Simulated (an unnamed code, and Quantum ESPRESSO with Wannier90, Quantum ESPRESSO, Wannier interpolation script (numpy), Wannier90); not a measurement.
**Do two codes agree on the Hall response of MoW?**

The same cell of MoW goes through two programs. Which numbers are robust?

Calculated with the unnamed code, and Quantum ESPRESSO with Wannier90; PBE, plane waves, spinors with spin–orbit coupling; Wannier interpolation.

Most raw output is cut from this account.

### Step 1. The starting structure

It takes space group Cmmm (No. 65, orthorhombic). The conventional cell has a = 3.159 Å, b = 4.469 Å, c = 4.487 Å, α = 90.00°, β = 90.00°, γ = 90.00°. Mo has 4 Mo at 2.74 Å and 4 W at 2.74 Å nearest. Nearest to W lie 4 W at 2.74 Å and 4 Mo at 2.74 Å. Farther neighbours are not listed.

Structure file:

```cif
data_structure
_symmetry_space_group_name_H-M 'Cmmm'
_symmetry_Int_Tables_number 65
_cell_length_a 3.1586
_cell_length_b 4.4686
_cell_length_c 4.4866
_cell_angle_alpha 90.000
_cell_angle_beta 90.000
_cell_angle_gamma 90.000
_cell_volume 63.33
loop_
_atom_site_label
_atom_site_type_symbol
_atom_site_symmetry_multiplicity
_atom_site_Wyckoff_symbol
_atom_site_fract_x
_atom_site_fract_y
_atom_site_fract_z
_atom_site_occupancy
Mo1 Mo 2 a 0.00000 0.00000 0.00000 1
W1 W 2 c 0.50000 0.00000 0.50000 1
```

The cell is taken from the Materials Project. The cell comes from a database of computed structures and need not be a phase that has been made.

### Step 2. Self-consistent run, the unnamed code

A spin Hall current needs spin–orbit coupling here, so the states are spinors from the start. The run fixes the density and the energy scale for the windows of the Wannier step. A path through the zone is solved too, as a test for the model.

The input, input.yaml:

```yaml
crystal:
  lattice:
    - [1.5792827, -2.23429939, 0.0]
    - [1.5792827, 2.23429939, 0.0]
    - [0.0, 0.0, 4.48659404]
  atoms:
    - { symbol: Mo, position: [0.0, 0.0, 0.0] }
    - { symbol: W, position: [0.5, 0.5, 0.5] }
kpoints:
  mp_grid: { grid: [8, 8, 5] }
  band_path:
    path:
      - [0.0, 0.0, 0.0]
      - [-0.5, 0.5, 0.0]
      - [-0.3749041967, 0.6250958033, 0.0]
      - [0.3749041967, 0.3749041967, 0.0]
      - [0.0, 0.0, 0.0]
      - [0.0, 0.0, 0.5]
    npoints: 15
scf:
  occupations: { method: fermi_dirac, width: 0.05 }
  n_extra_bands: 26
  max_iter: 120
  lower_state_search: "off"
hamiltonian:
  xc: pbe
  pseudopotentials: { kind: paw_fr, paw: { folder: soft_1 } }
magnetization:
  noncollinear: true
  spin_orbit: true
output:
  write_bands: true
  eigenvalues: true
checkpoint:
  write: ck
```

Run with:

```sh
dft run input.yaml --threads 4 --pin off --max-ram 9216MiB --backend cpu --events-out ev --progress --plain --runs-dir out
```

The job ended after 9.6 s (4 threads of Arm Neoverse V1, shared host; peak memory 0.54 GiB; 37 s of CPU time).

Numbers from this step:

| Item | Value |
| --- | --- |
| Fermi energy | 21.53 eV |

The run, held to time reversal, converged; its Fermi energy lies at 21.53 eV on this program's zero.

### Step 3. Wannier functions

Hall sums need up to millions of k-points, far too many to solve directly. Wannier functions carry the Hamiltonian from a coarse mesh to any point. States in the frozen window are kept exactly on the mesh, and the wide outer window gives the s and p orbitals states to project on.

Trial orbitals: Mo 5s, Mo 5p, Mo 4d, W 6s, W 6p and W 5d (36 spinor functions). The windows are counted from the Fermi energy of the run before: outer to 39.5 eV above it, frozen to 3.0 eV.

input.yaml, the sections that differ from step 2:

```yaml
kpoints:
  mp_grid: { grid: [8, 8, 5] }
checkpoint:
  read: ck
output:
  wannier:
    kmesh: [5, 5, 3]
    projections:
      - { species: Mo, l: s, shell: 5 }
      - { species: Mo, l: p, shell: 5 }
      - { species: Mo, l: d, shell: 4 }
      - { species: W, l: s, shell: 6 }
      - { species: W, l: p, shell: 6 }
      - { species: W, l: d, shell: 5 }
    seedname: w
    disentanglement: { window: [12.87, 60.99], frozen_window: [12.87, 24.53] }
# crystal, scf, hamiltonian, magnetization: as in step 2
```

Elapsed: 26 s, on 4 threads; peak memory 0.76 GiB.

The run wrote the overlaps, projections and energies for the next step.

### Step 4. Sums over the zone

Now the model is summed over the zone. Several meshes show the convergence; the finer ones use the symmetry of the state to skip equivalent points.

A script picks the subspace from the projections, lowers the spread by a short descent, and takes spin and orbital operators from the orthonormalised projections. Pairs of states closer than 0.02 eV are damped in the spin and orbital sums (the key broadening serves the optics alone). Meshes are rounded to multiples of the Wannier mesh, and the results are averaged over the point group, which imposes its zeros and equalities. The tops of the windows are set anew from the energies on the Wannier mesh. The key l_leaves_out drops the listed p shells from the orbital operator. 

The input, berry.in:

```
seed = w
model = projections
fermi_energy = 21.53063
temperature = 300
threads = 4
electrons = 12
meshes = 20 20 12  45 45 27  70 70 42
reduce_mesh = true
outer_window = 12.87 58.52
frozen_window = 12.87 24.53
subspace_iterations = 15
spread_steps = 150
start = atomic
l_leaves_out = 2 5  # p shells of the metals
broadening = 0.05
bands_file = bands.tsv
path = 0 0 0  -0.5 0.5 0  -0.3749042 0.6250958 0  0.3749042 0.3749042 0  0 0 0  0 0 0.5
check_window = 1.5
```

Run with:

```sh
python berry.py berry.in
```

Elapsed: 65 s, on 4 threads; peak memory 0.44 GiB.

Counting electrons on the dense mesh moves the Fermi energy by +84 meV from the typed one; the mesh and smearing of the self-consistent run and the miss of the model all enter. All sums of the script use the moved value.

The model follows the run's bands within 1.5 eV of the Fermi energy to 38 meV r.m.s. and 153 meV at worst, inside the 50 and 400 meV that were set as limits.

On the meshes from coarse to fine the spin Hall component z:xy at 300 K reads -405, -447 and -466 (hbar/e) S/cm. The last step changes it by about 4 %.

T = 300 K, mesh [70, 70, 42]. Table of spin Hall conductivity by shift of the Fermi energy, zero at the neutral filling; values in (hbar/e) S/cm:

| shift of the Fermi energy (eV) | z:xy | x:yz | y:zx |
| --- | --- | --- | --- |
| -1.50 | -330 | -460 | -339 |
| -1.40 | -451 | -474 | -459 |
| -1.35 | -438 | -493 | -511 |
| -1.25 | -524 | -559 | -568 |
| -1.20 | -600 | -599 | -624 |
| -1.10 | -700 | -659 | -707 |
| -1.00 | -738 | -694 | -731 |
| -0.95 | -741 | -701 | -728 |
| -0.85 | -714 | -693 | -698 |
| -0.75 | -701 | -691 | -685 |
| -0.70 | -709 | -699 | -692 |
| -0.60 | -721 | -713 | -699 |
| -0.55 | -716 | -695 | -660 |
| -0.45 | -665 | -655 | -575 |
| -0.35 | -587 | -634 | -547 |
| -0.30 | -550 | -625 | -539 |
| -0.20 | -493 | -598 | -514 |
| -0.10 | -461 | -576 | -496 |
| -0.05 | -453 | -567 | -482 |
| 0.00 | -466 | -555 | -472 |
| 0.05 | -502 | -543 | -468 |
| 0.10 | -524 | -543 | -452 |
| 0.20 | -598 | -549 | -356 |
| 0.30 | -582 | -514 | -375 |
| 0.35 | -540 | -496 | -389 |
| 0.45 | -453 | -463 | -384 |
| 0.55 | -389 | -417 | -387 |
| 0.60 | -371 | -396 | -382 |
| 0.70 | -345 | -376 | -372 |
| 0.75 | -340 | -363 | -370 |
| 0.85 | -340 | -352 | -371 |
| 0.95 | -333 | -356 | -374 |
| 1.00 | -334 | -351 | -372 |
| 1.10 | -339 | -341 | -360 |
| 1.20 | -318 | -334 | -337 |
| 1.25 | -310 | -311 | -303 |
| 1.35 | -281 | -235 | -223 |
| 1.40 | -242 | -180 | -195 |
| 1.50 | -83.8 | -10.1 | -184 |

### Step 5. SCF on spinors, Quantum ESPRESSO

The second program starts from the same cell.

The input, scf.in:

```
&control
  calculation = 'scf', prefix = 'w', outdir = './tmp', pseudo_dir = './pseudo'
/
&system
  ibrav = 0, nat = 2, ntyp = 2
  ecutwfc = 68
  occupations = 'smearing', smearing = 'fd', degauss = 0.003675
  nbnd = 55
  noncolin = .true., lspinorb = .true.
/
&electrons
  conv_thr = 1e-09, mixing_beta = 0.4, mixing_mode = 'plain', electron_maxstep = 100
/
CELL_PARAMETERS angstrom
 1.57928270 -2.23429939 0.00000000
 1.57928270 2.23429939 0.00000000
 0.00000000 0.00000000 4.48659404
ATOMIC_SPECIES
 Mo 1.0 Mo.upf
 W 1.0 W.upf
ATOMIC_POSITIONS crystal
 Mo 0.00000000 0.00000000 0.00000000
 W 0.50000000 0.50000000 0.50000000
K_POINTS automatic
 8 8 5 0 0 0
```

Run with:

```sh
OMP_NUM_THREADS=1 mpirun -n 4 pw.x -nk 4 -in scf.in > scf.out
```

Numbers from this step:

- Fermi energy: 21.74 eV

The run, held to time reversal, converged; its Fermi energy lies at 21.74 eV on this program's zero.

### Step 6. Non-self-consistent run

This interface needs every point of a uniform mesh, without symmetry, and many empty states for the outer window.

The input, nscf.in:

```
&control
  calculation = 'nscf', prefix = 'w', outdir = './tmp', pseudo_dir = './pseudo', verbosity = 'low'
/
&system
  ibrav = 0, nat = 2, ntyp = 2
  ecutwfc = 68
  occupations = 'smearing', smearing = 'fd', degauss = 0.003675
  nbnd = 90
  noncolin = .true., lspinorb = .true.
  nosym = .true., noinv = .true.
/
&electrons
  conv_thr = 1e-09, mixing_beta = 0.4, mixing_mode = 'plain', electron_maxstep = 100, diago_full_acc = .true.
/
CELL_PARAMETERS angstrom
 1.57928270 -2.23429939 0.00000000
 1.57928270 2.23429939 0.00000000
 0.00000000 0.00000000 4.48659404
ATOMIC_SPECIES
 Mo 1.0 Mo.upf
 W 1.0 W.upf
ATOMIC_POSITIONS crystal
 Mo 0.00000000 0.00000000 0.00000000
 W 0.50000000 0.50000000 0.50000000
K_POINTS crystal
75
 0.0000000000 0.0000000000 0.0000000000 0.01333333
 0.0000000000 0.0000000000 0.3333333333 0.01333333
 0.0000000000 0.0000000000 0.6666666667 0.01333333
 ... (the rest of the uniform mesh)
```

Run with:

```sh
OMP_NUM_THREADS=1 mpirun -n 4 pw.x -nk 4 -in nscf.in > nscf.out
```

### Step 7. The interface to Wannier90

Overlaps between neighbouring points give spreads and the position operator; the spin matrices serve the spin current.

The input, pw2wan.in:

```
&inputpp
  outdir = './tmp', prefix = 'w', seedname = 'w'
  write_mmn = .true., write_amn = .true., write_spn = .true., spn_formatted = .true.
/
```

Run with:

```sh
OMP_NUM_THREADS=1 mpirun -n 4 pw2wannier90.x -in pw2wan.in > pw2wannier90.out
```

### Step 8. Wannier90

Wannier90 first disentangles the subspace, then fixes the gauge.

The input, w.win:

```
num_wann = 36
num_bands = 74
exclude_bands = 1-16
dis_win_max = 63.23
dis_froz_max = 24.74
dis_num_iter = 200
dis_conv_tol = 1e-7
dis_mix_ratio = 0.8
num_iter = 200
conv_tol = 1e-6
conv_window = 4
num_print_cycles = 50
guiding_centres = true
spinors = true
spn_formatted = true
write_u_matrices = true
begin projections
f=0.000000,0.000000,0.000000:s;p;d
f=0.500000,0.500000,0.500000:s;p;d
end projections
begin unit_cell_cart
ang
 1.57928270 -2.23429939 0.00000000
 1.57928270 2.23429939 0.00000000
 0.00000000 0.00000000 4.48659404
end unit_cell_cart
begin atoms_frac
Mo 0.00000000 0.00000000 0.00000000
W 0.50000000 0.50000000 0.50000000
end atoms_frac
mp_grid = 5 5 3
begin kpoints
 0.0000000000 0.0000000000 0.0000000000
 0.0000000000 0.0000000000 0.3333333333
 0.0000000000 0.0000000000 0.6666666667
 ... (the rest of the uniform mesh)
end kpoints
```

Run with:

```sh
OMP_NUM_THREADS=1 mpirun -n 4 wannier90.x w > wannier90.out
```

Wannier90's subspace iteration was stopped at its cap, which is common practice; the check of the interpolation is the first test of the model.

Read from the output:

- gauge-invariant spread: 32.58 Å²
- diagonal spread: 0.005877 Å²
- off-diagonal spread: 6.019 Å²
- total spread: 38.60 Å²

Interpolated by postw90 (geninterp) along a path through the zone, the model misses the run's bands near the Fermi energy by 35 meV r.m.s. (158 meV at most).

### Step 9. Berry-phase sums

The same sums are made on Wannier90's model.

A script takes Wannier90's subspace and gauge as they are, with no iterations of its own, and reads the exact spin matrices. Pairs of states closer than 0.02 eV are damped in the spin and orbital sums (the key broadening serves the optics alone). Meshes are rounded to multiples of the Wannier mesh, and the results are averaged over the point group, which imposes its zeros and equalities. The key l_leaves_out drops the listed p shells from the orbital operator. 

The input, berry.in:

```
seed = w
model = wannier90
reduce_mesh = true
fermi_energy = 21.74364
temperature = 300
threads = 4
electrons = 12
meshes = 20 20 12  45 45 27  70 70 42
outer_window = 13.03 63.23
frozen_window = 13.03 24.74
l_leaves_out = 2 5  # p shells of the metals
broadening = 0.05
```

Run with:

```sh
python berry.py berry.in
```

Wall time 44 s (4 threads); peak memory 0.46 GiB; 2.8 min of CPU time.

Counting electrons on the dense mesh moves the Fermi energy by +88 meV from the typed one; the mesh and smearing of the self-consistent run and the miss of the model all enter. All sums of the script use the moved value.

The model follows the run's bands within 1.5 eV of the Fermi energy to 35 meV r.m.s. and 158 meV at worst, inside the 50 and 400 meV that were set as limits.

On the meshes from coarse to fine the spin Hall component z:xy at 300 K reads -438, -468 and -494 (hbar/e) S/cm. The last step changes it by about 5 %, in the same direction as the step before and not much less, so it is still drifting.

### Step 10. The two chains compared

Potentials: PAW in the unnamed code, norm-conserving in Quantum ESPRESSO. Cutoffs 420 and 925.2 eV, self-consistent meshes 8×8×5 and 8×8×5, smearing 0.05 and 0.05 eV.

| quantity | unnamed code | Quantum ESPRESSO |
| --- | --- | --- |
| spin Hall conductivity ((hbar/e) S/cm) | -466 | -494 |
| miss along the path near the Fermi energy, r.m.s. (eV) | 0.03815 | 0.0353 |

The runs together, line x:yz. The spin Hall conductivity, x:yz by shift of the Fermi energy, zero at the neutral filling; values in (hbar/e) S/cm:

| shift of the Fermi energy (eV) | unnamed code | Quantum ESPRESSO |
| --- | --- | --- |
| -1.50 | -460 | -451 |
| -1.40 | -474 | -492 |
| -1.35 | -493 | -509 |
| -1.25 | -559 | -565 |
| -1.20 | -599 | -601 |
| -1.10 | -659 | -660 |
| -1.00 | -694 | -694 |
| -0.95 | -701 | -699 |
| -0.85 | -693 | -687 |
| -0.75 | -691 | -685 |
| -0.70 | -699 | -690 |
| -0.60 | -713 | -720 |
| -0.55 | -695 | -706 |
| -0.45 | -655 | -664 |
| -0.35 | -634 | -646 |
| -0.30 | -625 | -637 |
| -0.20 | -598 | -611 |
| -0.10 | -576 | -587 |
| -0.05 | -567 | -578 |
| 0.00 | -555 | -568 |
| 0.05 | -543 | -558 |
| 0.10 | -543 | -560 |
| 0.20 | -549 | -573 |
| 0.30 | -514 | -551 |
| 0.35 | -496 | -532 |
| 0.45 | -463 | -490 |
| 0.55 | -417 | -443 |
| 0.60 | -396 | -420 |
| 0.70 | -376 | -395 |
| 0.75 | -363 | -380 |
| 0.85 | -352 | -359 |
| 0.95 | -356 | -363 |
| 1.00 | -351 | -360 |
| 1.10 | -341 | -345 |
| 1.20 | -334 | -325 |
| 1.25 | -311 | -296 |
| 1.35 | -235 | -206 |
| 1.40 | -180 | -139 |
| 1.50 | -10.1 | 14.5 |

### Step 11. Size in conductance quanta

The volume an atom is 15.83 Å³, and its cube root, d = 2.51 Å, serves as a length scale. One conductance quantum over that length gives (e²/h)/d = 3.874×10⁻⁵ S / 2.51×10⁻⁸ cm = 1543 S/cm. The computed -494 (ħ/e) × S/cm is -0.32 of that. For a sample with a resistivity of 50 μΩ cm (σ = 2×10⁴ S/cm, a value assumed for the example) the spin Hall angle, θ = (2e/ħ) σ_s/σ, would be 2 × -494/20000 = -4.9 %; authors who leave out the factor 2 quote half of that.

### Step 12. Results

- spin Hall conductivity, the unnamed code: -466 (hbar/e) S/cm
- spin Hall conductivity, Quantum ESPRESSO: -494 (hbar/e) S/cm

What this shows: The spin Hall conductivities, -466 and -494, differ by 5.7 % of the larger, about the size of the last mesh step (25). Along the transition series the intrinsic spin Hall conductivity tends to be negative up to about seven s and d electrons an atom and positive beyond, following the sign of L·S. This crystal has 6, and its sign follows the trend. Over the scan the two curves (x:yz) lie furthest apart at a shift of 1.45 eV (-101 against -53.9), which is 6.5 % of the larger curve's peak. Both models are summed by one script on like meshes, so this tests the states and the Wannier functions, not the sum. The spin operators differ too: projected for the unnamed code, exact for Quantum ESPRESSO. Only the intrinsic part is computed; wherever there are carriers, scattering adds side-jump and skew parts of either sign. The cell comes from a database of computed structures and need not be a phase that has been made.

[Logs and program files are shortened in this print: banners, set-up blocks, solver, clock and traceback lines can be left out without a mark of their own.]

[Logs are printed without paths, hosts, clocks, repeated set-up lines and the standing remarks that a program may print on its own settings, such as how far it seeks lower states.]

[Hosts, paths, dates, database ids (printed as entryN), source tags and the programs' standing remarks are cut or masked in the printed files.]

[Where a cell is said to come from a database of computed structures, the database is the Materials Project.]

[Lattice constants of own cells that a recipe calls measured were typed without a cited source.]

[This study's Quantum ESPRESSO runs used version 7.5.]
